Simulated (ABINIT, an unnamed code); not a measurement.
# BiTeI (P3m1): changed settings of a GW run in ABINIT

What do changed inputs do to GW on BiTeI (P3m1)?

Method: LDA and many-body steps on it, plane waves, in ABINIT 10.8.3.

## 1. The starting structure

The structure is trigonal, space group P3m1 (No. 156). The conventional cell has a = 4.339 Å, b = 4.339 Å, c = 6.854 Å, α = 90.00°, β = 90.00°, γ = 120.00°. Bi has 3 Te at 3.02 Å and 3 I at 3.25 Å nearest. Nearest to Te lie 3 Bi at 3.02 Å. Nearest to I lie 3 Bi at 3.25 Å. Farther neighbours and most contacts between anions are not listed.

As a file:

```cif
data_structure
_symmetry_space_group_name_H-M 'P3m1'
_symmetry_Int_Tables_number 156
_cell_length_a 4.3390
_cell_length_b 4.3390
_cell_length_c 6.8540
_cell_angle_alpha 90.000
_cell_angle_beta 90.000
_cell_angle_gamma 120.000
_cell_volume 111.75
loop_
_atom_site_label
_atom_site_type_symbol
_atom_site_symmetry_multiplicity
_atom_site_Wyckoff_symbol
_atom_site_fract_x
_atom_site_fract_y
_atom_site_fract_z
_atom_site_occupancy
Bi1 Bi 1 a 0.00000 0.00000 0.92105 1
Te1 Te 1 c 0.66667 0.33333 0.67495 1
I1 I 1 b 0.33333 0.66667 0.22330 1
```

 The runs that relaxed it are not among those shown. Spin-orbit coupling is left out unless a step names it.

## 2. Screening, 3×3×2 mesh, 259 bands, screening to 176.9 eV

This step: ABINIT 10.8.3; RPA screening on LDA, plane waves, norm-conserving pseudopotentials.

The RPA dielectric matrix is built and inverted for each q.

run.abi

```
acell 3*1.0 Angstrom
rprim 
  4.339000001720 -0.000000000399 0.000000000000
  -2.169500000514 3.757684228710 0.000000000000
  0.000000000000 0.000000000000 6.854000000000
ntypat 3
znucl 83 52 53
natom 3
typat 1 2 3
xred 
  -0.000000000000 -0.000000000000 0.921045105949
  0.666666666667 0.333333333333 0.674954292903
  0.333333333333 0.666666666667 0.223300591148
pp_dirpath "pseudos"
pseudos "Bi.upf, Te.upf, I.upf"
ecut 39
ngkpt 3 3 2
nshiftk 1
shiftk 0 0 0
kptopt 1
chksymbreak 0
istwfk *1
occopt 1
irdwfk 1
optdriver 3
nband 259
ecuteps 6.5
inclvkb 2
awtr 1
symchi 1
indata_prefix "in"
outdata_prefix "out"
tmpdata_prefix "tmp"
```

Command:

```
$ OMP_NUM_THREADS=1 mpirun -n 8 abinit run.abi > log
```

The program printed:

```text
.Version 10.8.3 of ABINIT. v10.8.2 released Aug 2026.

 Symmetries : space group P3 m 1 (#156); Bravais hP (primitive hexag.)
[... echo of the input left out ...]
== DATASET  1 ==================================================================
-   mpi_nproc: 8, omp_nthreads: 1 (-1 if OMP is not activated)

--- !DatasetInfo
iteration_state: {dtset: 1, }
dimensions: {natom: 3, nkpt: 6, mband: 259, nsppol: 1, nspinor: 1, nspden: 1, mpw: 8832, }
cutoff_energies: {ecut:  39.0, pawecutdg:  -1.0, }
electrons: {nelect:   6.40000000E+01, charge:   0.00000000E+00, occopt:   1.00000000E+00, tsmear:   1.00000000E-02, }

 SCREENING: Calculation of the susceptibility and dielectric matrices

 Based on a program developped by R.W. Godby, V. Olevano, G. Onida, and L. Reining.
 Incorporated in ABINIT by V. Olevano, G.-M. Rignanese, and M. Torrent.
.Using double precision arithmetic ; gwpc =  8

[... cell and pseudopotentials left out ...]
--------------------------------------------------------------------------------

 ==== K-mesh for the wavefunctions ====
 Number of points in the irreducible wedge :     6
[... list of points left out ...]
 Together with  6 symmetry operations and time-reversal symmetry
 yields    18 points in the full Brillouin Zone.

 ==== Q-mesh for the screening function ====
 Number of points in the irreducible wedge :     6
[... list of points left out ...]
 Together with  6 symmetry operations and time-reversal symmetry
 yields    18 points in the full Brillouin Zone.

 setmesh: FFT mesh size selected  =    30x   30x   54
          total number of points  =        48600

 vcoul_init : cutoff-mode = AUXILIARY_FUNCTION
 q-points for optical limit:   1
     1)      0.000010    0.000020    0.000030

- screening: taking advantage of time-reversal symmetry
- Maximum band index for partially occupied states nbvw = 32
- Remaining bands to be divided among processors   nbcw = 227
- Number of bands treated by each node ~28

 Number of electrons calculated from density =   64.0000; Expected =   64.0000
 average of density, n =  0.084865
 r_s =    1.4117
 omega_plasma =   28.1009 [eV]

 calculating chi0 at frequencies [eV] :
  1    0.000000E+00    0.000000E+00
  2    0.000000E+00    2.810090E+01

--------------------------------------------------------------------------------
  q-point number  1        q = ( 0.000000, 0.000000, 0.000000) [r.l.u.]
--------------------------------------------------------------------------------
[... chi0 elements left out ...]
 For q-point:  0.000010 0.000020 0.000030
  dielectric constant =  15.6671
  dielectric constant without local fields =  18.9064

  Average fulfillment of the sum rule on Im[epsilon] for q-point    1 :     77.42  [%]
[... wings left out ...]
  q-point number  2        q = ( 0.333333, 0.000000, 0.000000) [r.l.u.]
--------------------------------------------------------------------------------
[... chi0 elements left out ...]
  Average fulfillment of the sum rule on Im[epsilon] for q-point    2 :     82.29  [%]

 [... 4 further q-points ...]
```

Run time: 5.7 min. Hardware: 8 MPI ranks of Arm Neoverse N1, shared host; peak memory 3.4 GiB.

This step gave:

* ε∞ with local fields, on this mesh, along the program's q direction: 15.67
* the same without local fields: 18.91
* plasma frequency: 28.10 eV
* plane waves in the screening matrix: 603

Local fields lower ε∞ by 17 %. On a Γ-centred mesh this coarse the value itself is usually too large, while a short band sum pulls it down.

## 3. Base

The self-energy is evaluated for the states that the input lists, and the levels follow from it, in one-shot runs by the linearised quasiparticle equation.

This step: G0W0 on LDA, plane waves, norm-conserving pseudopotentials.

run.abi: that of step 2 with these lines changed.

```diff
@@ -24,8 +24,17 @@
 irdwfk 1
-optdriver 3
+optdriver 4
 nband 259
+gwcalctyp 0
+ecutsigx 39
+symsigma 1
+nkptgw 2
+kptgw 
+  0.0000000000 0.0000000000 0.5000000000
+  0.0000000000 0.0000000000 0.0000000000
+bdgw 
+  30 35
+  30 35
 ecuteps 6.5
-inclvkb 2
-awtr 1
-symchi 1
+irdscr 1
+ppmodel 1
 indata_prefix "in"
```

The program printed:

```text
.Version 10.8.3 of ABINIT. v10.8.2 released Aug 2026.

 Symmetries : space group P3 m 1 (#156); Bravais hP (primitive hexag.)
[... echo of the input left out ...]
== DATASET  1 ==================================================================
-   mpi_nproc: 8, omp_nthreads: 1 (-1 if OMP is not activated)

--- !DatasetInfo
iteration_state: {dtset: 1, }
dimensions: {natom: 3, nkpt: 6, mband: 259, nsppol: 1, nspinor: 1, nspden: 1, mpw: 8832, }
cutoff_energies: {ecut:  39.0, pawecutdg:  -1.0, }
electrons: {nelect:   6.40000000E+01, charge:   0.00000000E+00, occopt:   1.00000000E+00, tsmear:   1.00000000E-02, }

 SIGMA: Calculation of the GW corrections

 Based on a program developped by R.W. Godby, V. Olevano, G. Onida, and L. Reining.
 Incorporated in ABINIT by V. Olevano, G.-M. Rignanese, and M. Torrent.
.Using double precision arithmetic ; gwpc =  8

[... cell and pseudopotentials left out ...]
--------------------------------------------------------------------------------

 ==== K-mesh for the wavefunctions ====
 Number of points in the irreducible wedge :     6
[... list of points left out ...]
 Together with  6 symmetry operations and time-reversal symmetry
 yields    18 points in the full Brillouin Zone.

 ==== Q-mesh for screening function ====
 Number of points in the irreducible wedge :     6
[... list of points left out ...]
 Together with  6 symmetry operations and time-reversal symmetry
 yields    18 points in the full Brillouin Zone.

 vcoul_init : cutoff-mode = AUXILIARY_FUNCTION
 q-points for optical limit:   1
     1)      0.000010    0.000020    0.000030
 setmesh: FFT mesh size selected  =    40x   40x   75
          total number of points  =       120000

 Number of electrons calculated from density =   64.0000; Expected =   64.0000
 average of density, n =  0.084865
 r_s =    1.4117
 omega_plasma =   28.1009 [eV]

 === KS Band Gaps ===
  >>>> For spin  1
   Minimum direct gap =   1.1126 [eV], located at k-point      :   0.0000  0.0000  0.5000
   Fundamental gap    =   1.1126 [eV], Top of valence bands at :   0.0000  0.0000  0.5000
                                       Bottom of conduction at :   0.0000  0.0000  0.5000
 SIGMA fundamental parameters:
 PLASMON POLE MODEL  1
 number of plane-waves for SigmaX                 8785
 number of plane-waves for SigmaC and W            603
 number of plane-waves for wavefunctions          8785
 number of bands                                   259
 number of independent spin polarizations            1
 number of spinorial components                      1
 number of k-points in IBZ                           6
 number of q-points in IBZ                           6
 number of symmetry operations                       6
 number of k-points in BZ                           18
 number of q-points in BZ                           18
 number of frequencies for dSigma/dE                 9
 frequency step for dSigma/dE [eV]                0.25
 number of omega for Sigma on real axis              0
 max omega for Sigma on real axis  [eV]           0.00
 zcut for avoiding poles [eV]                     0.10

 EPSILON^-1 parameters (SCR file):
 dimension of the eps^-1 matrix on file            603
 dimension of the eps^-1 matrix used               603
 number of plane-waves for wavefunctions          8785
 number of bands                                   259
 number of q-points in IBZ                           6
 number of frequencies                               2
 number of real frequencies                          1
 number of imag frequencies                          1

 matrix elements of self-energy operator (all in [eV])

 Perturbative Calculation

--- !SelfEnergy_ee
iteration_state: {dtset: 1, }
kpoint     : [   0.000,    0.000,    0.500, ]
spin       : 1
KS_gap     :    1.113
QP_gap     :    1.597
Delta_QP_KS:    0.485
data: !SigmaeeData |
     Band     E0 <VxcDFT>   SigX SigC(E0)      Z dSigC/dE  Sig(E)    E-E0       E
       30   4.036 -13.201 -15.295   1.469   0.789  -0.268 -13.694  -0.493   3.543
       31   4.036 -13.201 -15.295   1.469   0.789  -0.268 -13.694  -0.493   3.543
       32   4.650 -13.117 -14.061   0.723   0.793  -0.261 -13.293  -0.176   4.474
       33   5.763 -11.988  -8.336  -3.267   0.804  -0.244 -11.679   0.309   6.072
       34   6.473 -12.278  -8.579  -3.233   0.799  -0.252 -11.906   0.372   6.845
       35   6.473 -12.278  -8.579  -3.233   0.799  -0.252 -11.906   0.372   6.845

--- !SelfEnergy_ee
iteration_state: {dtset: 1, }
kpoint     : [   0.000,    0.000,    0.000, ]
spin       : 1
KS_gap     :    2.320
QP_gap     :    2.777
Delta_QP_KS:    0.457
data: !SigmaeeData |
     Band     E0 <VxcDFT>   SigX SigC(E0)      Z dSigC/dE  Sig(E)    E-E0       E
[...]
33   6.211 -11.991  -8.406  -3.253   0.799  -0.252 -11.725   0.266   6.477
       34   6.761 -12.608  -8.877  -3.281   0.797  -0.255 -12.250   0.359   7.120
       35   6.761 -12.608  -8.877  -3.281   0.797  -0.255 -12.250   0.359   7.120

== END DATASET(S) ==============================================================
================================================================================

 -outvars: echo values of variables after computation  --------
           etotal      0.0000000000E+00
            nband         259
             nkpt           6
          spgroup         156
 [... the other variables as echoed above ...]

 Calculation completed.
```

It took 98 s on 8 MPI ranks; peak memory 3.2 GiB; 13 min of CPU time.

Numbers from this step:

```yaml
g0w0_gap_on_the_points_computed: 1.598 eV
starting_gap_on_the_mesh: 1.113 eV
k_of_the_valence_top: 0, 0, 0.5
k_of_the_conduction_bottom: 0, 0, 0.5
z_at_the_valence_top: 0.793
z_at_the_conduction_bottom: 0.804
least_direct_g0w0_gap_on_the_computed_points: 1.598 eV
```

The gap on the mesh goes from 1.11 eV to 1.60 eV, a correction of +0.49 eV.

## 4. Another k mesh than the file's

run.abi: that of step 3 with these lines changed.

```diff
@@ -16,3 +16,3 @@
 ecut 39
-ngkpt 3 3 2
+ngkpt 4 4 3
 nshiftk 1
```

The program printed:

```text
.Version 10.8.3 of ABINIT. v10.8.2 released Aug 2026.

 Symmetries : space group P3 m 1 (#156); Bravais hP (primitive hexag.)
================================================================================
 Values of the parameters that define the memory need of the present run
     intxc =       0    ionmov =       0      iscf =       7    lmnmax =       6
     lnmax =       6     mgfft =      75  mpssoang =       3    mqgrid =    3642
     natom =       3  nloc_mem =       1    nspden =       1   nspinor =       1
    nsppol =       1      nsym =       6    n1xccc =    2501    ntypat =       3
    occopt =       1   xclevel =       1
-    mband =         259        mffmem =           1         mkmem =           2
       mpw =        8814          nfft =      172800          nkpt =           9
================================================================================
  Rough estimation (10% accuracy) of disk space for files :
================================================================================

--------------------------------------------------------------------------------
------------- Echo of variables that govern the present computation ------------
--------------------------------------------------------------------------------
 -outvars: echo values of preprocessed input variables --------
            acell      1.8897261259E+00  1.8897261259E+00  1.8897261259E+00 Bohr

             bdgw          30      35      30      35
      chksymbreak           0
             ecut      3.90000000E+01 Hartree
          ecuteps      6.50000000E+00 Hartree
         ecutsigx      3.90000000E+01 Hartree
          ecutwfn      3.90000000E+01 Hartree
-          fftalg         312
           irdscr           1
           irdwfk           1

[...]
- Te Generated using ONCVPSP code by D. R. Hamann
- 52.00000  24.00000  180309                  znucl, zion, pspdat
12 -1012 2 -1 1278                            pspcod,pspxc,lmax,lloc,mmax
     nproj     2     2     2
  pspatm : epsatm=   29.40961451
         --- l  ekb(1:nproj) -->
[...]
pspatm: atomic psp has been read  and splines computed

- I Generated using ONCVPSP code by D. R. Hamann
- 53.00000  17.00000  201210                  znucl, zion, pspdat
12 -1012 2 -1 1182                            pspcod,pspxc,lmax,lloc,mmax
     nproj     2     2     2
  pspatm : epsatm=   39.11250345
         --- l  ekb(1:nproj) -->
[...]
1    6.872782    1.459467
             2   -6.416550   -2.253733
 pspatm: atomic psp has been read  and splines computed

   6.20959624E+03                                ecore*ucvol(ha*bohr**3)
--------------------------------------------------------------------------------

--- !ERROR
message: |
    Cannot continue, basic dimensions/parameters reported in the header do not agree with input file.
    Check consistency between the content of the WFK external file and the input file.

--- !ERROR
message: |
    Cannot continue, basic dimensions/parameters reported in the header do not agree with input file.
    Check consistency between the content of the WFK external file and the input file.

--- from the log ---
#7  0x413a59fa6573 in __libc_start_call_main
#8  0x413a59fa6657 in __libc_start_main_impl
#9  0xc2934051206f in ???
#10  0xffffffffffffffff in ???
#7  0x5978a7656573 in __libc_start_call_main
#8  0x5978a7656657 in __libc_start_main_impl
#9  0xc6775d87206f in ???
#10  0xffffffffffffffff in ???
#7  0x448972f76573 in __libc_start_call_main
#8  0x448972f76657 in __libc_start_main_impl
#9  0xb975db7b206f in ???
#10  0xffffffffffffffff in ???
#8  0x457c68ee6657 in __libc_start_main_impl
#9  0xb55ebcfa206f in ???
#10  0xffffffffffffffff in ???
    Cannot continue, basic dimensions/parameters reported in the header do not agree with input file.
    Check consistency between the content of the WFK external file and the input file.
```

It took 5.3 s on 8 MPI ranks; peak memory 0.37 GiB.

The run stopped with an error after 5.3 s.

The program's words: #7  0x413a59fa6573 in __libc_start_call_main #8  0x413a59fa6657 in __libc_start_main_impl #7  0x5978a7656573 in __libc_start_call_main #8  0x5978a7656657 in __libc_start_main_impl #7  0x448972f76573 in __libc_start_call_main #8  0x448972f76657 in __libc_start_main_impl #8  0x457c68ee6657 in __libc_start_main_impl Cannot continue, basic dimensions/parameters reported in the header do not agree with

The fault put into this input: another k mesh than the file's.

## 5. The runs together

Times are wall times on 8 MPI ranks of Arm Neoverse N1, shared host, good to a factor of about two. A run's time includes the screening step that it read.

| run | mesh | bands | screening cutoff (eV) | DFT gap (eV) | gap on the mesh (eV) | direct (eV) | ε∞ used | time |
| --- | --- | --- | --- | --- | --- | --- | --- | --- |
| base | 3×3×2 | 259 | 176.9 | 1.113 | 1.598 | 1.598 | 15.67 | 7.3 min |

## 6. What came out

| Property | Result |
| --- | --- |
| base | 1.598 eV |
| known limits | not at the basis limit; no spin-orbit coupling; coarse k mesh |

In words: Bands and cutoff are finite, so the gap is not at the basis limit. The miss can reach some tenths of an eV and take either sign; the mesh is an error of its own. In the G0W0 run levels were corrected at 2 k points alone, so a gap called «on the mesh» is the least over those, and an edge elsewhere would be missed. The 3×3×2 mesh is coarse for this cell, which bears on the long-range parts of exchange and screening. Where an edge is built on 6p states of lead, bismuth or thallium, scalar-relativistic gaps usually stand too wide, by a few tenths to over one eV. The many-body steps are scalar-relativistic: spin-orbit coupling is not in them.

[Paths, hosts, dates, memory and timing lines, banners, echoed tables and standing remarks are left out of the program output.]

[Logs are printed without paths, hosts, clocks, repeated set-up lines and the standing remarks that a program may print on its own settings, such as how far it seeks lower states.]

[Runs of the session that timed out or met a known fault of the program may be left out.]

[Hosts, paths, dates, database ids (printed as entryN), source tags and the programs' standing remarks are cut or masked in the printed files.]

[G0W0 gaps are taken among the corrected bands and points alone; a level outside them can change the order at an edge.]

[Where the unnamed code stands beside ABINIT at settings called matched, ABINIT's density can come from a denser mesh and the files from another edition; pairs whose starting gaps differed by over 0.03 eV were left out, so agreement reads better than it is.]
